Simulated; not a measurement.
# V_O (site 2) in TaAlO4 (C2/m), charge +1, part 2 of 2

Aim: the structure, spin and electronic states of V_O (site 2) in TaAlO4 (C2/m) with charge +1. The model is a cell of 144 host atoms with 1 O taken out.

Plane-wave PAW DFT, LDA; relaxation and single points of a defect supercell at fixed charge in a uniform background.

So far: The structure; Relaxation, LDA.

## Step 3: Levels and charges at this geometry

Level of this step: plane-wave PAW DFT, LDA; single point of a charged defect supercell on the structure relaxed with LDA.

This run also reports how far each state near the gap is spread, and the spin density at the nuclei.

qp1_M1.point/input.yaml reads:

```yaml
crystal:
  checkpoint: "../qp1_M1.relax_smeared.run"
  host: checkpoint
total_charge: 1
basis:
  ecutwfc: 420
  xc_grid: 2
hamiltonian:
  xc: lda
kpoints:
  mp_grid: { grid: [1, 1, 1] }
magnetization:
  spin_polarized: true
  initial_magnetization: 1
  spin_locking: { lock_magnetization: hard }
scf:
  occupations: { method: fermi_dirac, width: 0.01 }
  max_iter: 80
output:
  forces: true
  eigenvalues: true
  charged_corrections:
    epsilon: [[3.73, 0.0, 0.13], [0.0, 4.06, 0.0], [0.13, 0.0, 3.92]]
    static_epsilon: [[9.93, 0.0, 0.99], [0.0, 13.23, 0.0], [0.99, 0.0, 9.87]]
    defect_position: [0.45265, 0.357949, 0.399019]
  eigenstates: { localisation: true }
  populations: true
  efg: {}
  band_densities: [{ bands: [v1, v1] }, { bands: [c1, c1] }]
  write_density: true
  write_potential: true
  volumetric_format: npy
  elf: true
checkpoint:
  write: "../qp1_M1.point.run"
  compress: false
  write_wavefunctions: false
  write_every: 100000
```

Launch:

```
dft run input.yaml --threads 4 --pin off --max-ram 15073MiB --backend cpu --events-out ev --progress --plain --runs-dir out
```

Numbers of over 12 decimals in the logs are rounded to 6 here.

The log of the run:

```text
[...]
crystal.checkpoint: the structure is that of <dir>, a `relax` run, at its step 6: its result, under lda at a charge of 1 e; 143 atoms read, 0 with a starting moment; no density is read with it (checkpoint.read); crystal.structure_sha256 for this input is
Ta: output.efg is read without spin–orbit coupling, which moves field gradients at and beside such atoms by some per cent and up to a factor of two; PAW files take it under magnetization.noncollinear and magnetization.spin_orbit
[...]
Crystal: 143 atoms, lattice volume = 1653.765 Å³
Basis set: ecut = 420 eV, 32329 PW (Γ), exchange–correlation on 160×180×180 points (8 copies of the dense FFT grid, shifted against one another)
Bands: 620, of which v1, the nominal top of the filled ones, is band 477 counted from 1 (476 counted from 0)
Symmetry: 1 space group operations
[...]
k-points: 1
[...]
Starting moments: Σ|m| = 1 μB on 143 of 143 sites
[...]
SCF iter   1: F=—  HF=-297677.800111 eV  |F-HF|=—  |Δ(HF+E_count)|=         —  Δρ=3.94e-2 (↑3.90e-2 ↓3.94e-2)  dr2=1.08e2  dr2_m=9.58e-2  M=1.000 μB ∫|m|=1.072 μB  β_m=0.30  ethr=3.10e-3  ⟨swp⟩=6.0  Hψ=4564  notcnv=0  defer=170
[...]
SCF iter  14: F=-297640.148477 eV  HF=-297640.148477 eV  |F-HF|=5.82e-10  |Δ(HF+E_count)|=   1.23e-7  Δρ=3.41e-7 (↑3.36e-7 ↓3.41e-7)  dr2=6.61e-9  dr2_m=2.95e-11  M=1.000 μB ∫|m|=1.086 μB  ethr=1.05e-11  ⟨swp⟩=6.0  Hψ=7386  notcnv=0
SCF 1 converged in 14 iterations: F = -297640.148477 eV  dr2 = 6.61e-9
[...]
SCF converged after 14 iterations
[...]
Magnetization: 1.0000 μB (477.0000 up, 476.0000 down)
Absolute magnetization: 1.0869 μB (∫|ρ↑−ρ↓|, with the PAW one-centre terms)
[...]
Per-site moments (μB) at R_I (Å): [(0.062051, 0.740212), (6.661378086355694e-5, 0.745801), (-1.0555632933275799e-5, 0.753438), [... 140 left out ...]
Free energy (F): -297640.148477 eV
[...]
Internal energy: -297640.148477 eV  (E = F + TS)
E sigma→0 (E₀):  -297640.148477 eV
Fermi energy:    9.002192 (↑ 9.647471, ↓ 7.966512) eV
[...]
--- Forces (eV/Å), atoms counted from 1 ---
  atom   1  Ta    -0.00281669     0.00283569    -0.00045684
  atom   2  Ta     0.00322176     0.00017796     0.00399259
  [... 7 atoms left out ...]
  atom  10  O      0.00203829    -0.00070575    -0.00137640
  [... 1 atom left out ...]
  atom  12  O     -0.00134167    -0.00238620     0.00193890
  [... 6 atoms left out ...]
  atom  19  O      0.00559195    -0.00002365     0.00425525
  [... 29 atoms left out ...]
  atom  49  Ta     0.00048298    -0.00037546    -0.00298451
  [... 2 atoms left out ...]
  atom  52  Al     0.00207307    -0.00017481    -0.00233928
  [... 3 atoms left out ...]
  atom  56  O     -0.00214777     0.00017092    -0.00097317
  atom  57  O      0.00096891    -0.00102545     0.00010609
  [... 1 atom left out ...]
  atom  59  O     -0.00220436     0.00235311     0.00254769
  [... 6 atoms left out ...]
  atom  66  O      0.00464268     0.00077938     0.00549303
  [... 77 atoms left out ...]
  max |Σ_I F_I| component: 1.35e-6 eV/Å
--- PAW observables at the nuclei: V_zz in 10²¹ V/m², potentials from the cell's mean, atoms counted from 1 ---
  atom   1  Ta V_zz =   +48.856618   η = 0.1202   by run symmetry: allowed
            electrostatic potential = -14486.440092 V   contact ρ = 8123756.834214 e/Å³   contact ρ_s (e/Å³): all electrons +8.213942, valence +8.193322
  [... 16 lines on atoms farther from the defect left out ...]
  atom  10  O  V_zz =    +1.993876   η = 0.5253   by run symmetry: allowed
[...]
atom  12  O  V_zz =    -3.101254   η = 0.9906   by run symmetry: allowed
[...]
atom  19  O  V_zz =    -1.759386   η = 0.9309   by run symmetry: allowed
[...]
atom  49  Ta V_zz =   +48.892112   η = 0.1362   by run symmetry: allowed
[...]
atom  52  Al V_zz =    -1.427125   η = 0.9775   by run symmetry: allowed
[...]
atom  56  O  V_zz =    +1.512935   η = 0.9251   by run symmetry: allowed
[...]
atom  57  O  V_zz =    +2.014470   η = 0.5091   by run symmetry: allowed
[...]
atom  59  O  V_zz =    -3.090409   η = 0.9777   by run symmetry: allowed
[...]
atom  66  O  V_zz =    -1.760738   η = 0.9377   by run symmetry: allowed
[...]
F Makov-Payne    = n/a  (the rows are of the electrons' constant alone; dft place-levels tells what screens the charge)
[...]
--- Band table (eV) ---
[...]
--- Löwdin populations: 143 sites ---
  site symbol       q [e]    m [muB]
     0     Ta     11.4090     0.3225
     1     Ta     11.2767     0.0002
  [... 7 atoms left out ...]
     9      O      6.5724    -0.0087
  [... 1 atom left out ...]
    11      O      6.7369     0.0259
  [... 6 atoms left out ...]
    18      O      6.6625     0.0053
  [... 29 atoms left out ...]
    48     Ta     11.4094     0.3233
  [... 2 atoms left out ...]
    51     Al      1.8704     0.0826
  [... 3 atoms left out ...]
    55      O      6.6140     0.0138
    56      O      6.5727    -0.0087
  [... 1 atom left out ...]
    58      O      6.7382     0.0260
  [... 6 atoms left out ...]
    65      O      6.6629     0.0053
  [... 77 atoms left out ...]
  spilling = 0.005807 (of n_electrons = 953.000000)
--- Band densities, each state counted as filled ---
  window                                       electrons  max residual (eV)  cut levels
  bands: [v1, v1]                    1.000000 + 1.000000             6.0e-5           0
  bands: [c1, c1]                    1.000000 + 1.000000             2.4e-5           0
```

Wall time 2.6 min (4 threads of Arm Neoverse V1, shared host); peak memory 4.7 GiB; 10 min of CPU time.

The column dr2 measures how far the density is from self-consistency, as an energy; F and HF (Harris–Foulkes) agree once it is small.

From eigenstates.tsv, first k-point; energies on the run's zero. The participation number counts the atoms that a state is spread over, of 143; bands count from 0.

| spin | band | energy (eV) | occupation | participation | largest share on | share |
| --- | --- | --- | --- | --- | --- | --- |
| down | 470 | 6.424 | 1.00 | 42.4 | O34 | 0.06 |
| down | 471 | 6.428 | 1.00 | 39.8 | O129 | 0.07 |
| down | 472 | 6.451 | 1.00 | 39.0 | O93 | 0.06 |
| down | 473 | 6.453 | 1.00 | 40.2 | O141 | 0.06 |
| down | 474 | 6.547 | 1.00 | 46.9 | O128 | 0.06 |
| down | 475 | 6.551 | 1.00 | 49.1 | O80 | 0.05 |
| down | 476 | 9.377 | 0.00 | 6.4 | Ta1 | 0.27 |
| down | 477 | 10.717 | 0.00 | 40.2 | Ta96 | 0.07 |
| down | 478 | 10.815 | 0.00 | 44.4 | Ta25 | 0.05 |
| down | 479 | 10.951 | 0.00 | 22.8 | Ta1 | 0.12 |
| down | 480 | 11.039 | 0.00 | 22.2 | Ta96 | 0.12 |
| up | 471 | 6.427 | 1.00 | 40.9 | O129 | 0.07 |
| up | 472 | 6.450 | 1.00 | 40.0 | O93 | 0.06 |
| up | 473 | 6.452 | 1.00 | 40.8 | O141 | 0.05 |
| up | 474 | 6.546 | 1.00 | 46.4 | O128 | 0.06 |
| up | 475 | 6.550 | 1.00 | 48.2 | O80 | 0.05 |
| up | 476 | 8.627 | 1.00 | 6.6 | Ta49 | 0.26 |
| up | 477 | 10.668 | 0.00 | 17.0 | Ta1 | 0.15 |
| up | 478 | 10.784 | 0.00 | 12.2 | Ta1 | 0.19 |
| up | 479 | 10.808 | 0.00 | 36.6 | Ta25 | 0.06 |
| up | 480 | 10.983 | 0.00 | 7.2 | Ta49 | 0.25 |
| up | 481 | 11.005 | 0.00 | 34.2 | Ta96 | 0.07 |

Under LDA at the zone centre alone, the highest filled state is spin up, spread over 7 of 143 atoms, and the lowest empty one, 0.75 eV above it, is spin down, spread over 6 of 143 atoms.

Löwdin populations of the atoms near the centre, and their excess over far atoms of the same element, which can also hold differences between inequivalent host sites (the log counts sites from 0):

| atom | distance from the centre (Å) | electrons | excess |
| --- | --- | --- | --- |
| Ta49 | 1.97 | 11.409 | 0.132 |
| Ta1 | 1.97 | 11.409 | 0.132 |
| Al52 | 2.07 | 1.870 | 0.045 |
| O59 | 2.36 | 6.738 | 0.081 |
| O12 | 2.36 | 6.737 | 0.080 |
| O56 | 2.60 | 6.614 | -0.043 |
| O57 | 2.69 | 6.573 | -0.085 |
| O10 | 2.70 | 6.572 | -0.085 |

The largest moments in the atoms' spheres: Ta49 0.06, Ta1 0.06, O5 0.03, O100 0.03, O59 0.02, O12 0.02 μB.

Isotropic hyperfine couplings from the contact spin densities (Fermi contact term with core polarisation, no dipolar part), the largest:

| atom | isotope | distance from the centre (Å) | contact spin density (e/Å³) | A (MHz) |
| --- | --- | --- | --- | --- |
| Ta49 | 181Ta | 1.97 | 8.22 | 660.3 |
| Ta1 | 181Ta | 1.97 | 8.21 | 659.7 |
| Al4 | 27Al | 4.23 | 0.193 | 33.4 |
| Al99 | 27Al | 4.23 | 0.192 | 33.1 |
| O5 | 17O | 3.73 | 0.261 | -23.5 |
| O100 | 17O | 3.73 | 0.260 | -23.3 |
| O59 | 17O | 2.36 | 0.120 | -10.8 |
| O12 | 17O | 2.36 | 0.120 | -10.8 |
| O56 | 17O | 2.60 | 0.0881 | -7.9 |
| O107 | 17O | 5.84 | 0.0736 | -6.6 |

Spin density in the ab plane at fractional z = 0.399, through the centre, with atoms of Ta and Al and O within 0.45 Å of it.

Ten even steps from '_' (0.00 e/Å³) to '@' (0.12 e/Å³), each cell a mean:
```
________________________________________________________________
________________________________________________________________
________________________________________________________________
________________________________________________________________
________________________________________________________________
________________________________________________________________
________________________________________________________________
________________________________________________________________
________________________________________________________________
________________________________________________________________
________________________________________________________________
________________________________________________________________
______________....__....__....::::....__..__....________________
______________--++..--::::==++++++++::..--::++--________________
________==--__..::....++@@@@%%%%%%@@**......::__--==..__________
____..::::..__..::..::**%%##########--..::..__..::--..__________
____....____________..::========--..______________..____________
__________________..____..::::..__....__________________________
________________....______________::____________________________
________________________________________________________________
________________________________________________________________
________________________________________________________________
________________________________________________________________
________________________________________________________________
```
Columns run along a (11.2 Å), rows up along b (12.6 Å). Atoms in or near the plane, at fractional coordinates: Ta at (0.30, 0.39), Al at (0.07, 0.20), O at (0.12, 0.36), O at (0.02, 0.06), O at (0.26, 0.24), Ta at (0.30, 0.89), Al at (0.07, 0.70), O at (0.12, 0.86), O at (0.02, 0.56), O at (0.25, 0.73), Ta at (0.63, 0.40), Al at (0.40, 0.19), O at (0.35, 0.05), O at (0.57, 0.24) and more.

ELF of down spins in the ab plane at fractional z = 0.399, through the centre, with atoms of Ta and Al and O within 0.45 Å of it. It is the smooth field of the valence electrons, not physical close to the nuclei.

Ten even steps from '_' (0.01) to '@' (0.83), each cell a mean:
```
==--............::======::........__..--====--......::..__..--==
%%++::++####==::**######--::**%%**::--##**####::==##%%**::++##**
##==**%%%%@@++==##--++##==%%%%%%@@==****==**++++%%##%%%%--##++==
--++@@****@@==--####**--**%%++##%%--==####==--%%##++%%**::++##**
..++@@@@%%++::::====::::**@@@@##==::--==--..::%%@@@@**::::====::
::::==++----**%%@@@@**::::++==::==##@@@@%%==..--++--::++%%@@@@##
==______--%%@@@@@@@@%%::______++@@@@@@@@@@**..____..##@@@@@@@@@@
..______--%%@@@@@@%%==________++%%@@@@@@**::______::##@@@@@@%%**
--==--....--++++--....--==--....--====::..::====::..::==++--::..
@@@@@@++..________--##@@@@%%==..______::**@@@@@@**::________--##
@@@@@@##::______==%%@@@@@@@@**..____--##@@@@@@@@##--______==%%@@
@@@@%%==..____..++%%@@@@@@%%++..__..++%%@@@@@@%%++..____..++%%@@
==--......::..__::======--::..______::--====--......::..__..--==
%%++::++%%%%==::******%%++________..++##**####::==##%%++..++##**
##==**%%##@@**++##--**%%==________::%%##--**++++%%##@@%%--##++==
--++@@****%%==--**##++::__________..++##**==--%%##++%%**::++##**
..==%%@@@@++::--==++==--::..__::--==++++--..--%%@@@@**::::====--
--..==++--::**@@@@@@%%**--__..++%%@@@@@@%%==..==++--::++%%@@@@%%
==______::##@@@@%%@@@@==____..##@@@@%%@@@@++______..##@@@@%%@@@@
..______::**%%@@@@%%++______..**@@@@@@%%++..______::##@@@@@@%%**
--====::....--==--::..::::::....--==--....--====::....====--::..
@@@@@@**::______..==%%@@@@%%==________::**@@@@@@##::________--##
@@@@@@##--____..++%%@@@@@@@@++..____::##@@@@@@@@%%--______--##@@
@@@@%%++..____::**@@@@@@@@##--______==##@@@@@@%%++..____..==%%@@
```
Columns run along a (11.2 Å), rows up along b (12.6 Å). Atoms in or near the plane, at fractional coordinates: Ta at (0.30, 0.39), Al at (0.07, 0.20), O at (0.12, 0.36), O at (0.02, 0.06), O at (0.26, 0.24), Ta at (0.30, 0.89), Al at (0.07, 0.70), O at (0.12, 0.86), O at (0.02, 0.56), O at (0.25, 0.73), Ta at (0.63, 0.40), Al at (0.40, 0.19), O at (0.35, 0.05), O at (0.57, 0.24) and more.

ELF in the ab plane at fractional z = 0.399, through the centre, with atoms of Ta and Al and O within 0.45 Å of it. It is the smooth field of the valence electrons, not physical close to the nuclei.

Ten even steps from '0' (0.01) to '9' (0.85), each cell a mean:
```
43111111244421111013443111210134
85257732677732676237677247862576
74687954735748888466365587883754
35865843775368578347643875862576
15898522442269973234312799622442
22453368985225424799841343258997
40003899898200059989960001799899
10003899984000058998620002799985
34311355311343113442124421245321
99851000037998410002699962000037
99972000489999610027999973000379
99741001589997410148998751001589
43111211234421121113443111210134
85257742766741474247677247751576
74687964735855996486365587873754
34865843675348985246643875862576
14898522454335543345313898622443
31453268998521247899841353258998
40002799898400179989950001799899
10002689984000168998510002699985
34421134311222113431134421134321
99962000148998300002699972000037
99972001589998510027999973000379
99841002699997300037999851001489
```
Columns run along a (11.2 Å), rows up along b (12.6 Å). Atoms in or near the plane, at fractional coordinates: Ta at (0.30, 0.39), Al at (0.07, 0.20), O at (0.12, 0.36), O at (0.02, 0.06), O at (0.26, 0.24), Ta at (0.30, 0.89), Al at (0.07, 0.70), O at (0.12, 0.86), O at (0.02, 0.56), O at (0.25, 0.73), Ta at (0.63, 0.40), Al at (0.40, 0.19), O at (0.35, 0.05), O at (0.57, 0.24) and more.

From the caveats of place-levels on the LDA run of this state at the zone centre alone, each cut to its opening words:

- charge +1 (1 μB): its only k-point is the zone centre, where a defect's energies can be off by tenths of an eV or more
- charge +1 (1 μB): flagged: stability check not made

## Step 4: What came out

| Quantity | Value |
| --- | --- |
| charge | +1 |
| total moment | 1.00 μB, locked in the input |
| energy gained in the first finished relaxation of this state as set up | 11.55 eV, from the randomly displaced start |
| largest displacement from the ideal sites | 0.14 Å |
| atoms nearest to the centre | Ta 1.97, Ta 1.97, Al 2.07, O 2.36, O 2.36, O 2.60 Å |
| highest filled state at the first k-point | spin up, spread over 7 of 143 atoms |
| lowest empty state at the first k-point | 0.75 eV above it, spin down, spread over 6 of 143 atoms |
| largest contact hyperfine coupling | 660 MHz (181Ta, Ta49) |

**Reading.** At charge +1 the cell relaxes by 11.55 eV from its start (a figure that depends in part on that start) in its first finished relaxation; after the last one (LDA) atoms stand up to 0.14 Å from the ideal sites; at the first k-point the highest filled state is spread over 7 of 143 atoms and the lowest empty one lies 0.75 eV above it. place-levels (LDA) holds charge +1 at 1 μB. The energy fell by 11.553 eV from the randomly displaced start; against the sites as typed, O57 ends farthest off, by 0.14 Å, once the mean shift is taken out. Against a neutral run at the same places, place-levels reads the difference in charge as narrow (1.74 Å where it is widest against the cell, wide from 1.85 Å); the carrier so read can be that of either run. Keep in mind: sampling at the zone centre alone can move energies of charged and open-shell states by tenths of an eV or more in cells of this size; LDA makes the gap too small and tends to spread out bound carriers; spin–orbit coupling, which can matter with heavy atoms, is left out.

[Logs are printed without paths, hosts, clocks, repeated set-up lines and the standing remarks that a program may print on its own settings, such as how far it seeks lower states.]

[Hosts, paths, dates, database ids (printed as entryN), source tags and the programs' standing remarks are cut or masked in the printed files.]

[A defect's name tells the site on which it was built; relaxed atoms can leave that site.]

[For some hosts the program warned that the k-mesh of the response run may be too coarse for force constants and the static dielectric constant; such warnings are not shown here.]
